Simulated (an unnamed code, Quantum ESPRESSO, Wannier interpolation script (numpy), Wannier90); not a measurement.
# SbAs: spin Hall conductivity from Wannier functions, part 3 of 3

Wanted: a Wannier model of SbAs with spin–orbit coupling and its spin Hall conductivity.

Quantum ESPRESSO and Wannier90; PBE, plane waves, spinors with spin–orbit coupling; Wannier interpolation.

So far. Step 8 (Berry-phase sums): The model follows the run's bands within 1.1 eV of the Fermi energy to 28 meV r.m.s. and 138 meV at worst, inside the 50 and 400 meV that were set as limits. Step 8 (Berry-phase sums): On the meshes from coarse to fine the spin Hall component z:xy at 100 K reads 689, 658 and 656 (hbar/e) S/cm. The last step changes it by under 1 %, so at the Fermi energy the sum has settled for this model.

### 9. Spin Hall conductivity by postw90

Level of this step: PBE plane-wave DFT on spinors with spin-orbit coupling, PseudoDojo norm-conserving fully relativistic potentials; Wannier interpolation, rigid bands, intrinsic parts (Wannier90).

postw90 gives one component by its own formula, as a check of size and sign.

Contents of w.win:

```
(the same file with)
berry = true
berry_task = shc
shc_method = qiao
berry_kmesh = 28 28 28
shc_alpha = 2
shc_beta = 3
shc_gamma = 1
kubo_adpt_smr = false
kubo_smr_fixed_en_width = 0.02
fermi_energy_min = 9.2120
fermi_energy_max = 11.2120
fermi_energy_step = 0.1
```

Launch:

```console
> OMP_NUM_THREADS=1 mpirun -n 2 postw90.x w > shc.out
```

Log:

```text
[excerpt: banners, tables of k-points and intermediate centres left out]
                                    SYSTEM
                                    ------
                              Lattice Vectors (Ang)
                    a_1     2.032714   1.173588   3.716594
                    a_2    -2.032714   1.173588   3.716594
                    a_3     0.000000  -2.347176   3.716594
                   Unit Cell Volume:      53.19715  (Ang^3)
                        Reciprocal-Space Vectors (Ang^-1)
                    b_1     1.545516   0.892304   0.563525
                    b_2    -1.545516   0.892304   0.563525
                    b_3    -0.000000  -1.784608   0.563525
 *----------------------------------------------------------------------------*
 |   Site       Fractional Coordinate          Cartesian Coordinate (Ang)     |
 +----------------------------------------------------------------------------+
 | sb   1   0.22910   0.22910   0.22910   |    0.00000   0.00000   2.55440    |
 | as   1   0.77090   0.77090   0.77090   |   -0.00000   0.00000   8.59536    |
 *----------------------------------------------------------------------------*
 *-------------------------------- POSTW90 -----------------------------------*
 |  Number of Wannier Functions               :                16             |
 |  Number of electrons per state             :                 1             |
 |  Scissor shift applied to conduction bands :             0.000             |
 |  Number of valence bands                   :       not defined             |
 |  Fermi energy     :      21 steps from    9.212 to   11.212 eV             |
 |  Output verbosity (1=low, 5=high)          :                 1             |
 |  Timing Level (1=low, 5=high)              :                 1             |
[... cut ...]
 | Completeness relation is fully satisfied [Eq. (B1), PRB 56, 12847 (1997)]  |
 +----------------------------------------------------------------------------+
 |                  b_k Vectors (Ang^-1) and Weights (Ang^2)                  |
 |                  ----------------------------------------                  |
 |            No.         b_k(x)      b_k(y)      b_k(z)        w_b           |
 |            ---        --------------------------------     --------        |
 +----------------------------------------------------------------------------+
 |                           b_k Directions (Ang^-1)                          |
 |                           -----------------------                          |
 |            No.           x           y           z                         |
 |            ---        --------------------------------                     |
 +----------------------------------------------------------------------------+
 Reading restart information from file w.chk :
 written on   at 23:18:05 ... done
 Reading overlaps from w.mmn in get_AA_R
 Computed and read Wannier centres different. This can happen for guiding_centres=T
 Reading spin matrices from w.spn in get_SS_R : Created
 Reading spin matrices from w.spn in get_SHC_R : Created
 Reading overlaps from w.mmn in get_SHC_R
 Properties calculated in module  b e r r y
   * Spin Hall Conductivity
     Qiao's SHC (Phys.Rev.B 98.214402)
     Fermi energy scan
 Calculation started
   k-points       wall      diff
 Interpolation grid: 28 28 28
 Using fixed smearing
       fixed smearing width    0.020 eV
 Output data files related to Spin Hall conductivity:
   * w-shc-fermiscan.dat
 All done: postw90 exiting
```

T = 0 K, mesh [28, 28, 28]; the frozen window ends at +1.1 eV, and values beyond are untested. The spin Hall conductivity, x:yz by shift of the Fermi energy, zero at the Fermi energy typed for the model:

| shift of the Fermi energy (eV) | spin Hall conductivity, x:yz ((hbar/e) S/cm) |
| --- | --- |
| -1.000 | 73.2 |
| -0.900 | 90.8 |
| -0.800 | 126 |
| -0.700 | 132 |
| -0.600 | 122 |
| -0.500 | 195 |
| -0.400 | 228 |
| -0.300 | 161 |
| -0.200 | 152 |
| -0.100 | 238 |
| 0.000 | 329 |
| 0.100 | 396 |
| 0.200 | 386 |
| 0.300 | 480 |
| 0.400 | 439 |
| 0.500 | 374 |
| 0.600 | 338 |
| 0.700 | 267 |
| 0.800 | 390 |
| 0.900 | 338 |
| 1.000 | 350 |

The scan is centred on the Fermi energy typed for the model. At zero temperature and on this coarse mesh it is a rough check: at zero shift it gives 329, and the dense sum at 100 K gave 270 for this component, at a Fermi energy moved by +78 meV.

### 10. Size in conductance quanta

The volume an atom is 26.60 Å³, and its cube root, d = 2.99 Å, serves as a length scale. One conductance quantum over that length gives (e²/h)/d = 3.874×10⁻⁵ S / 2.99×10⁻⁸ cm = 1296 S/cm. The computed 656 (ħ/e) × S/cm is 0.51 of that. For a sample with a resistivity of 50 μΩ cm (σ = 2×10⁴ S/cm, a value assumed for the example) the spin Hall angle, θ = (2e/ħ) σ_s/σ, would be 2 × 656/20000 = 6.6 %; authors who leave out the factor 2 quote half of that.

### 11. Outcome

```json
{"spin Hall conductivity z:xy (spin:current,field) at 100 K": "656 (hbar/e) S/cm", "orbital Hall conductivity z:xy at 100 K, atom-centred L of all projected shells": "-292 (hbar/e) S/cm", "Wannier functions": "16, miss along the path 28 meV r.m.s. near the Fermi energy"}
```

What this shows: The spin Hall conductivity z:xy is 656 (hbar/e) S/cm, a sizeable value. Within ±0.9 eV this spin Hall component is largest in size, about 1080, with the Fermi energy shifted by 0.20 eV; away from zero shift the mesh wasn't checked. The curvature on the map reaches about 38 Å². Only the intrinsic part is computed; wherever there are carriers, scattering adds side-jump and skew parts of either sign. The cell comes from a database of computed structures and need not be a phase that has been made.

[Logs and program files are shortened in this print: banners, set-up blocks, solver, clock and traceback lines can be left out without a mark of their own.]

[Logs are printed without paths, hosts, clocks, repeated set-up lines and the standing remarks that a program may print on its own settings, such as how far it seeks lower states.]

[Hosts, paths, dates, database ids (printed as entryN), source tags and the programs' standing remarks are cut or masked in the printed files.]

[Where a cell is said to come from a database of computed structures, the database is the Materials Project.]

[Lattice constants of own cells that a recipe calls measured were typed without a cited source.]

[This study's Quantum ESPRESSO runs used version 7.5.]
